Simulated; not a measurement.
# Optical response of a layer of ZnCl2 (model structure), part 2 of 2

A sheet has no bulk dielectric constant, so the results for ZnCl2 (model structure) are given per area. The structure is a model built here, which may or may not match a known phase.

DFT, PBE, plane-wave PAW, default files, scalar-relativistic, independent-particle optical response without local fields.

So far: Set-up; Relaxation.

**3. Ground state and bands**

The self-consistent density comes first; it also tells whether there is a gap, which decides the occupations and the need for a Drude term.

This step: DFT, PBE, plane-wave PAW, default files, scalar-relativistic, ground state.

Contents of input.yaml:

```yaml
crystal:
  lattice:
    - [3.7287133364, -0.0007849155, 0.0]
    - [0.0051532395, 3.7289627525, 0.0]
    - [0.0, 0.0, 29.1205378896]
  atoms:
    - { symbol: Zn, position: [0.0054296704, 0.5041585755, 0.323175697] }
    - { symbol: Cl, position: [0.0053482256, 0.0042201703, 0.2766415184] }
    - { symbol: Cl, position: [0.505396024, 0.5043741642, 0.3697145994] }
  periodic: [true, true, false]
kpoints:
  mp_grid: { grid: [7, 7, 1] }
  band_path:
    path:
      - [0.0, 0.0, 0.0]
      - [0.0, 0.5, 0.0]
      - [0.499415, 0.50058508, 0.0]
      - [0.5, 0.5, 0.0]
      - [0.500585, 0.49941492, 0.0]
      - [0.5, 0.0, 0.0]
      - [0.0, 0.0, 0.0]
    npoints: 10
scf:
  occupations: { method: fermi_dirac, width: 0.05 }
  n_extra_bands: 7
hamiltonian:
  xc: pbe
  pseudopotentials: { kind: paw }
output:
  forces: true
  stress: true
  populations: true
  write_bands: true
  write_density: true
  write_potential: true
  elf: true
  volumetric_format: npy
```

The run is started by

```sh
$ dft run input.yaml --threads 4 --pin off --max-ram 8192MiB --backend cpu --events-out ev --progress --plain --runs-dir out
```

Numbers of over 12 decimals in the logs are rounded to 6 here.

Log:

```text
[...]
Crystal: 3 atoms, lattice volume = 404.899 Å³
Basis set: ecut = 420 eV, 7913 PW (Γ), exchange–correlation on 50×50×400 points (8 copies of the dense FFT grid, shifted against one another)
Bands: 20, of which v1, the nominal top of the filled ones, is band 13 counted from 1 (12 counted from 0)
Symmetry: 1 space group operations
[...]
k-points: 25 of 49 (time reversal used)
[...]
SCF iter   1: F=—  HF=-5481.476733 eV  |F-HF|=—  |Δ(HF+E_count)|=         —  Δρ=3.21e-4  dr2=1.14e-3  ethr=1.77e-3  ⟨swp⟩=9.8  Hψ=3884  notcnv=0  defer=7
[...]
SCF iter   7: F=-5481.478467 eV  HF=-5481.478467 eV  |F-HF|=2.31e-8  |Δ(HF+E_count)|=   2.46e-8  Δρ=2.06e-6  dr2=1.57e-8  ethr=3.85e-10  ⟨swp⟩=28.5  Hψ=5442  notcnv=0
SCF 1 converged in 7 iterations: F = -5481.478467 eV  dr2 = 1.57e-8
[...]
NSCF: frozen V_eff on 61 k-points
WARN: The output density's exchange-correlation potential varies sharply where the density is thin. Do not read a vacuum level from v_tot or v_xc, or from such a field of the output density. On a cell that repeats whose density bears no net charge and no dipole along the vacuum's axis use v_es (v_loc + v_h of the components); under efield.dipole_correction with no amplitude use v_es + v_field, which holds any externa [...]
SCF converged after 7 iterations
Free energy (F): -5481.478467 eV
[...]
Internal energy: -5481.478467 eV  (E = F + TS)
E sigma→0 (E₀):  -5481.478467 eV
Fermi energy:    -5.624794 eV
[...]
--- Forces (eV/Å), atoms counted from 1 ---
  atom   1  Zn    -0.00050135     0.00088292     0.00007161
  atom   2  Cl     0.00011694    -0.00049025    -0.01116562
  atom   3  Cl     0.00038912    -0.00038977     0.01109677
  max |Σ_I F_I| component: 4.71e-6 eV/Å
--- 2D stress c σ (N/m, compression-positive) ---
       -0.006623      -0.002022       0.000000
       -0.002022      -0.008536       0.000000
        0.000000       0.000000       0.000000
  P = ½ c Tr σ = -0.0076 N/m
--- Band table (eV; the first three rows and the last of 25) ---
  k-point 0: bands = [... 9 lower, -9.0081, -8.2845, -7.8142, -7.8137, -3.5629, -1.7350 (-1.7350°), -0.2992 (-0.3049°), -0.2407 (-0.2484°), ... 3 higher]
  k-point 1: bands = [... 9 lower, -8.9372, -8.3061, -8.0469, -7.8129, -3.2037, -1.2549 (-1.2549°), -0.1684 (-0.1713°), -0.0617 (-0.0678°), ... 3 higher]
  k-point 2: bands = [... 9 lower, -8.7661, -8.5920, -8.2575, -7.8182, -2.7192, -0.3168 (-0.3168°), 0.1613 (0.1612°), 0.4923 (0.4891°), ... 3 higher]
  k-point 24: bands = [... 9 lower, -9.0572, -8.7071, -8.5063, -8.0481, -2.1065, 0.2127 (0.2127°), 0.6232 (0.6232°), 1.2215 (1.2215°), ... 3 higher]
  ° read free of the cell's end (the report's vacuum.weakly_bound_levels)
--- Löwdin populations: 3 sites ---
  site symbol       q [e]
     0     Zn     10.6403
     1     Cl      7.5821
     2     Cl      7.5821
  spilling = 0.007518 (of n_electrons = 26.000000)
```

It took 6 s on 4 threads of Intel Xeon 6975P-C (Granite Rapids), shared host; peak memory 0.8 GiB.

This step gave:

| Property | Result |
| --- | --- |
| free energy | -5481.4785 eV |
| Fermi energy | -5.625 eV |
| gap by band count | 4.250 eV |
| electrons | 26 |
| symmetry operations | 1 |
| gap on the k-mesh | 4.250 eV |
| gap on the path | 4.250 eV |
| least direct gap on the path | 4.251 eV |

There is a gap, 4.25 eV on the path, so no carriers' term is needed. The cell is left with forces up to 0.01 eV/Å after its relaxation.

The electronic bands at the labelled points (eV, zero at the Fermi level; v1 is the highest filled band, c1 the lowest empty one):

| point | v4 | v3 | v2 | v1 | c1 | c2 | c3 | c4 |
| --- | --- | --- | --- | --- | --- | --- | --- | --- |
| Γ | -3.38 | -2.66 | -2.19 | -2.19 | 2.06 | 3.89 | 5.33 | 5.38 |
| halfway | -3.19 | -2.89 | -2.59 | -2.19 | 2.81 | 5.11 | 5.66 | 5.95 |
| Y | -3.02 | -2.97 | -2.90 | -2.21 | 3.08 | 5.97 | 6.65 | 7.15 |
| halfway | -3.97 | -3.19 | -3.03 | -2.73 | 3.98 | 5.48 | 5.58 | 7.24 |
| H | -3.57 | -3.57 | -3.46 | -3.09 | 4.14 | 4.80 | 4.81 | 7.68 |
| halfway | -3.57 | -3.57 | -3.46 | -3.09 | 4.14 | 4.80 | 4.81 | 7.68 |
| C | -3.57 | -3.57 | -3.46 | -3.09 | 4.14 | 4.80 | 4.81 | 7.68 |
| halfway | -3.57 | -3.57 | -3.46 | -3.09 | 4.14 | 4.80 | 4.81 | 7.68 |
| H1 | -3.57 | -3.57 | -3.46 | -3.09 | 4.14 | 4.80 | 4.81 | 7.68 |
| halfway | -3.97 | -3.19 | -3.03 | -2.73 | 3.98 | 5.48 | 5.58 | 7.24 |
| X | -3.02 | -2.97 | -2.90 | -2.21 | 3.08 | 5.97 | 6.65 | 7.15 |
| halfway | -3.19 | -2.89 | -2.59 | -2.19 | 2.81 | 5.11 | 5.66 | 5.95 |
| Γ | -3.38 | -2.66 | -2.19 | -2.19 | 2.06 | 3.89 | 5.33 | 5.38 |

Valence density in the ca plane at fractional y = 0.504, with atoms of Zn and Cl within 0.2 Å of it. It is the smooth field of the valence electrons, not physical close to the nuclei.

Ten steps, logarithmic in the rise over the least value, from '0' (0 e/Å³) to '9' (30 e/Å³), each cell a mean:
```
00000000000000000000002686310000000000000000
00000000000000000000001233211100000000000000
00000000000000000000000111233210000000000000
00000000000000000000000001343321000000000000
00000000000000000000000002332331000000000000
00000000000000000000000002333321000000000000
00000000000000000000000011233310000000000000
00000000000000000000001222222100000000000000
00000000000000000000002565210000000000000000
00000000000000000000013798310000000000000000
```
Atoms in or near the plane, at fractional coordinates: Zn at (0.32, 0.01), Cl at (0.37, 0.51).

ELF in the ca plane at fractional y = 0.504, with atoms of Zn and Cl within 0.2 Å of it. It is the smooth field of the valence electrons, not physical close to the nuclei.

Ten even steps from '0' (0.00) to '9' (0.89), each cell a mean:
```
00000000000000000000011000111100000000000000
00000000000000000000011111256643100000000000
00000000000000000000001113799986410000000000
00000000000000000000000137987998520000000000
00000000000000000000000148964899631000000000
00000000000000000000000147976998631000000000
00000000000000000000001125899997420000000000
00000000000000000000011111378764200000000000
00000000000000000000011000123221000000000000
00000000000000000000011000110000000000000000
```
Atoms in or near the plane, at fractional coordinates: Zn at (0.32, 0.01), Cl at (0.37, 0.51).

**4. Spectrum**

The spectrum is a sum over vertical transitions between filled and empty bands at the fixed density, so many empty bands are needed.

This step: DFT, PBE, plane-wave PAW, default files, scalar-relativistic, independent-particle optical response without local fields.

input.yaml, the sections that differ from step 3:

```yaml
kpoints:
  mp_grid: { grid: [7, 7, 1] }
scf:
  occupations: { method: fixed }
output:
  optics:
    e_range: [0, 12]
    de: 0.05
    sigma: 0.15
    nscf_kmesh: { grid: [14, 14, 1] }
    bands: { spectra_wanted_up_to: 12 }
# crystal, hamiltonian: as in step 3
```

Log:

```text
[...]
Crystal: 3 atoms, lattice volume = 404.899 Å³
Basis set: ecut = 420 eV, 7913 PW (Γ)
Bands: 17, of which v1, the nominal top of the filled ones, is band 13 counted from 1 (12 counted from 0)
Symmetry: 1 space group operations
[...]
k-points: 25 of 49 (time reversal used)
[...]
SCF iter   1: F=—  HF=-5481.477598 eV  |F-HF|=—  |Δ(HF+E_count)|=         —  Δρ=3.19e-4  dr2=6.93e-4  ethr=1.77e-3  ⟨swp⟩=6.3  Hψ=2565  notcnv=0  defer=50
[...]
SCF iter   9: F=-5481.478544 eV  HF=-5481.478544 eV  |F-HF|=5.46e-12  |Δ(HF+E_count)|=  5.46e-11  Δρ=4.04e-8  dr2=9.06e-12  ethr=1.00e-12  ⟨swp⟩=13.4  Hψ=3191  notcnv=0
SCF 1 converged in 9 iterations: F = -5481.478544 eV  dr2 = 9.06e-12
[...]
output.optics: what the bands over the 46 summed would add to eps1, eps2 and the energy-loss function is held between a lower and an upper bound (9 Lanczos steps). eps1, eps2 and their loss function (loss_summed_bands) are given on every row as the summed bands alone make them. Along an axis, on a row where the two bounds hold the loss function to about 1 % of the greater of itself and 0.5 % of |1/eps|, its cell (loss_completed) is given, with the completed eps1 and eps2 that it is formed of (a cell that is left empty reads nan in the table and null in the record). The two bounds hold it so along every axis on all 241 rows up to 12.000 eV. [rest of the remark cut]
SCF converged after 9 iterations
Free energy (F): -5481.478544 eV
[...]
Internal energy: -5481.478544 eV  (E = F + TS)
E sigma→0 (E₀):  -5481.478544 eV
Fermi energy:    -7.812880 eV
[...]
--- Band table (eV; the first three rows and the last of 25) ---
  k-point 0: bands = [... 9 lower, -9.0081, -8.2845, -7.8142, -7.8137, -3.5629, -1.7349 (-1.7349°), -0.3034, -0.2459]
  k-point 1: bands = [... 9 lower, -8.9372, -8.3061, -8.0469, -7.8129, -3.2036, -1.2549 (-1.2549°), -0.1711, -0.0654]
  k-point 2: bands = [... 9 lower, -8.7660, -8.5920, -8.2575, -7.8182, -2.7191, -0.3166 (-0.3166°), 0.1613, 0.4905]
  k-point 24: bands = [... 9 lower, -9.0572, -8.7072, -8.5063, -8.0480, -2.1065, 0.2130 (0.2130°), 0.6233, 1.2216]
  ° read free of the cell's end (the report's vacuum.weakly_bound_levels)
```

Elapsed: 52 s, on 4 threads; peak memory 2.4 GiB; 3.4 min of CPU time.

Numbers from this step:

```
static polarisability along x                         : 1.059 Å
onset (0.5 % absorbance, or the direct gap if higher) : 4.251 eV
strongest absorbance peak                             : 10.62 eV
peak absorbance                                       : 15.17 %
least direct gap on the mesh                          : 4.251 eV
bands summed                                          : 46
spectra valid up to                                   : 16.44 eV
program's estimate of the k-sum error in Im epsilon   : 0.05 %
electrons in the f-sum                                : 12.54
```

Table of absorbance of the free sheet, E ∥ x or y by photon energy; read off at these points:

| photon energy (eV) | absorbance of the free sheet, E ∥ x or y (%) |
| --- | --- |
| 3.750 | 0 |
| 4.000 | 0.0121 |
| 4.250 | 0.697 |
| 4.500 | 1.39 |
| 4.750 | 1.42 |
| 5.000 | 1.52 |
| 5.250 | 1.53 |
| 5.500 | 1.81 |
| 5.750 | 2.56 |
| 6.000 | 6.65 |
| 6.100 | 8.44 |
| 6.250 | 6.90 |
| 6.500 | 4.19 |
| 6.750 | 3.35 |
| 7.000 | 3.03 |
| 7.250 | 3.72 |
| 7.500 | 5.78 |
| 7.750 | 6.48 |
| 8.000 | 8.69 |
| 8.250 | 10.4 |
| 8.500 | 11.7 |
| 8.750 | 8.96 |
| 9.000 | 7.07 |
| 9.250 | 8.91 |
| 9.500 | 10.8 |
| 9.600 | 11.3 |
| 9.750 | 9.50 |
| 10.000 | 8.02 |
| 10.250 | 11.7 |
| 10.500 | 13.9 |
| 10.600 | 15.1 |
| 10.750 | 14.2 |
| 11.000 | 13.9 |
| 11.250 | 11.3 |
| 11.500 | 9.04 |
| 11.750 | 8.41 |
| 12.000 | 6.74 |

The Im polarisability per area, E ∥ x or y has structure finer than the step of the table below, so its rows give means over 0.5 eV, whole bins alone (the curve runs from 0 to 12 eV). Peaks (eV: height): 6.10: 2.38, 8.45: 2.47, 9.60: 2.10, 10.60: 2.66.

Im polarisability per area, E ∥ x or y against photon energy; means over each step:

| photon energy (eV) | Im polarisability per area, E ∥ x or y (Å) |
| --- | --- |
| 3.5 | 0 |
| 4.0 | 0.0448 |
| 4.5 | 0.453 |
| 5.0 | 0.482 |
| 5.5 | 0.543 |
| 6.0 | 1.66 |
| 6.5 | 1.15 |
| 7.0 | 0.735 |
| 7.5 | 1.22 |
| 8.0 | 1.82 |
| 8.5 | 2.30 |
| 9.0 | 1.46 |
| 9.5 | 1.91 |
| 10.0 | 1.57 |
| 10.5 | 2.37 |
| 11.0 | 2.21 |
| 11.5 | 1.42 |

The Re polarisability per area, E ∥ x or y by photon energy:

| photon energy (eV) | Re polarisability per area, E ∥ x or y (Å) |
| --- | --- |
| 0.00 | 1.06 |
| 0.25 | 1.06 |
| 0.50 | 1.06 |
| 0.75 | 1.07 |
| 1.00 | 1.08 |
| 1.25 | 1.08 |
| 1.50 | 1.10 |
| 1.75 | 1.11 |
| 2.00 | 1.13 |
| 2.25 | 1.15 |
| 2.50 | 1.18 |
| 2.75 | 1.21 |
| 3.00 | 1.25 |
| 3.25 | 1.29 |
| 3.50 | 1.35 |
| 3.75 | 1.44 |
| 4.00 | 1.59 |
| 4.25 | 1.84 |
| 4.50 | 1.63 |
| 4.75 | 1.57 |
| 5.00 | 1.59 |
| 5.25 | 1.63 |
| 5.50 | 1.87 |
| 5.75 | 2.14 |
| 6.00 | 2.42 |
| 6.25 | 0.692 |
| 6.50 | 0.735 |
| 6.75 | 0.967 |
| 7.00 | 1.22 |
| 7.25 | 1.65 |
| 7.50 | 1.66 |
| 7.75 | 1.65 |
| 8.00 | 1.51 |
| 8.25 | 1.37 |
| 8.50 | 0.622 |
| 8.75 | -0.0108 |
| 9.00 | 0.547 |
| 9.25 | 0.780 |
| 9.50 | 0.615 |
| 9.75 | -0.0158 |
| 10.00 | 0.604 |
| 10.25 | 0.674 |
| 10.50 | 0.488 |
| 10.75 | -0.359 |
| 11.00 | -0.753 |
| 11.25 | -1.08 |
| 11.50 | -0.990 |
| 11.75 | -0.910 |
| 12.00 | -0.942 |

**5. Static response with local fields**

Perturbation theory gives the static response with local fields and the functional's kernel, and it needs no empty bands.

This step: DFT, PBE, plane-wave PAW, default files, scalar-relativistic, static field response by perturbation theory with local fields.

input.yaml: that of step 4 with these lines changed.

```diff
@@ -17,8 +17,2 @@
   pseudopotentials: { kind: paw }
-output:
-  optics:
-    e_range: [0, 12]
-    de: 0.05
-    sigma: 0.15
-    nscf_kmesh: { grid: [14, 14, 1] }
-    bands: { spectra_wanted_up_to: 12 }
+dielectric: {}
```

Log:

```text
[...]
Crystal: 3 atoms, lattice volume = 404.899 Å³
Basis set: ecut = 420 eV, 7913 PW (Γ), exchange–correlation on 50×50×400 points (8 copies of the dense FFT grid, shifted against one another)
Bands: 17, of which v1, the nominal top of the filled ones, is band 13 counted from 1 (12 counted from 0)
Symmetry: 1 space group operations
k-points: 25 of 49 (time reversal used)
[...]
SCF iter   1: F=—  HF=-5481.477519 eV  |F-HF|=—  |Δ(HF+E_count)|=         —  Δρ=3.19e-4  dr2=6.92e-4  ethr=1.77e-3  ⟨swp⟩=6.3  Hψ=2565  notcnv=0  defer=50
[...]
SCF iter   9: F=-5481.478467 eV  HF=-5481.478467 eV  |F-HF|=3.91e-11  |Δ(HF+E_count)|=  5.46e-10  Δρ=3.99e-8  dr2=8.64e-12  ethr=1.00e-12  ⟨swp⟩=13.6  Hψ=2616  notcnv=0
SCF 1 converged in 9 iterations: F = -5481.478467 eV  dr2 = 8.64e-12
[...]
DFPT response loops at Γ: preconditioner auto → none (the input reference at scf.mixing.eps_inf says where Resta's filter doesn't serve); β = 0.50; Broyden in place of MSR1
── the response to a field inside a basis, on 8×8×1 k-points: an SCF that follows is theirs, and a resumed run solves both again ──
Bands: 14, of which v1, the nominal top of the filled ones, is band 13 counted from 1 (12 counted from 0)
k-points: 32 of 64 (time reversal used)
[...]
Eigensolver: Dense (32 Hₖ)
SCF iter   1: F=—  HF=-5481.475129 eV  |F-HF|=—  |Δ(HF+E_count)|=         —  Δρ=7.12e-5  dr2=6.07e-6  ethr=1.00e-1
[...]
SCF iter   4: F=-5481.475133 eV  HF=-5481.475133 eV  |F-HF|=7.13e-9  |Δ(HF+E_count)|=   1.56e-6  Δρ=1.60e-6  dr2=5.42e-9  ethr=8.13e-9
SCF 1 converged in 4 iterations: F = -5481.475133 eV  dr2 = 5.42e-9
[...]
SCF converged after 9 iterations
Free energy (F): -5481.478467 eV
[...]
Internal energy: -5481.478467 eV  (E = F + TS)
E sigma→0 (E₀):  -5481.478467 eV
Fermi energy:    -7.812960 eV
[...]
--- Band table (eV; the first three rows and the last of 25) ---
  k-point 0: bands = [... 9 lower, -9.0082, -8.2846, -7.8142, -7.8138, -3.5630, -1.7350 (-1.7350°), -0.2993, -0.2409]
  k-point 1: bands = [... 9 lower, -8.9372, -8.3062, -8.0469, -7.8130, -3.2038, -1.2550 (-1.2550°), -0.1685, -0.0619]
  k-point 2: bands = [... 9 lower, -8.7661, -8.5921, -8.2575, -7.8183, -2.7192, -0.3169 (-0.3169°), 0.1613, 0.4923]
  k-point 24: bands = [... 9 lower, -9.0573, -8.7072, -8.5064, -8.0481, -2.1066, 0.2126 (0.2126°), 0.6232, 1.2215]
  ° read free of the cell's end (the report's vacuum.weakly_bound_levels)
--- Dielectric response (ions clamped): 3 representative field directions + reference, inside a basis on a mesh of 64 k-points (Σ response iterations 18) ---
  ε∞ (high-frequency dielectric tensor):
        1.398915     0.000153    -0.000005
        0.000153     1.398930     0.000009
       -0.000005     0.000009     1.124959
  α∞ (the layer's polarisability for a field applied outside it; Å, Gaussian; ε∞ is over the cell's 29.121 Å):
        0.924420     0.000354    -0.000012
        0.000354     0.924457     0.000020
       -0.000012     0.000020     0.289573
  Born effective charges Z* (e; rows j = field, columns β = displacement):
    site 0:
         2.21155    0.00099   -0.00001
         0.00098    2.21165    0.00006
         0.00003    0.00006    0.51083
    site 1:
        -0.54258   -0.00111    0.00004
        -0.00166   -1.66909    0.00001
        -0.00004   -0.00001   -0.25541
    site 2:
        -1.66897    0.00012   -0.00004
         0.00069   -0.54256   -0.00008
         0.00002   -0.00006   -0.25542
  Z* charge neutrality: 2.303e-3 e pre-enforcement
  solved inside a basis spanned on kpoints, on 8×8×1 k-points, its susceptibility summed on 12×12×1: ε∞ is read to err by 1.6e-3, Z* by 1.4e-2 e (field_mesh: kpoints solves on kpoints); Z* is corrected for what the basis lacks
```

Elapsed: 25 s, on 4 threads; peak memory 1.4 GiB; 87 s of CPU time.

Read-outs, printed or worked out from the files:

* static polarisability along x: 0.9244 Å

Polarisability per area with local fields (Å):

```
0.9244 0.0004 0.0000
0.0004 0.9245 0.0000
0.0000 0.0000 0.2896
```

Diagonal elements. Born, by row:

| atom | Z*xx (e) | Z*yy (e) | Z*zz (e) |
| --- | --- | --- | --- |
| Zn1 | 2.212 | 2.212 | 0.511 |
| Cl2 | -0.543 | -1.669 | -0.255 |
| Cl3 | -1.669 | -0.543 | -0.255 |

The principal values of the polarisability per area with local fields are 0.2896, 0.9240 and 0.9249 Å.

**6. Outcome**

```
gap on the path                                                   : 4.25 eV
least direct gap on the path                                      : 4.25 eV
static polarisability along x                                     : 1.06 Å
onset (0.5 % absorbance, or the direct gap if higher)             : 4.25 eV
strongest absorbance peak                                         : 10.6 eV
peak absorbance                                                   : 15.2 %
static polarisability along x (static response with local fields) : 0.924 Å
```

**Reading.** At this level (PBE, independent particles) the ZnCl2 sheet has a static in-plane polarisability of 1.06 Å (0.92 Å with local fields) and absorbs 0.0 % of green light at normal incidence. The gap on the path is direct, 4.25 eV. In the base run the highest peak of the absorbance is 15.2 % of normally incident light, at 10.62 eV (E ∥ x, up to 12 eV). With local fields and the functional's kernel the static response is 0.924 against 1.06 for independent particles (-13 %). In the base spectrum excitons and phonon-assisted transitions are missing, and so are local fields; PBE gaps are as a rule too small, which pulls the onset down and the polarisability up. In the base run ε includes the program's bounded estimate of what the bands above those summed add. In the base run the cell is 29.1 Å high, and the in-plane polarisability is (ε − 1) times that height over 4π; a run in another cell uses its own height.

[Logs are printed without paths, hosts, clocks, repeated set-up lines and the standing remarks that a program may print on its own settings, such as how far it seeks lower states.]

[Hosts, paths, dates, database ids (printed as entryN), source tags and the programs' standing remarks are cut or masked in the printed files.]
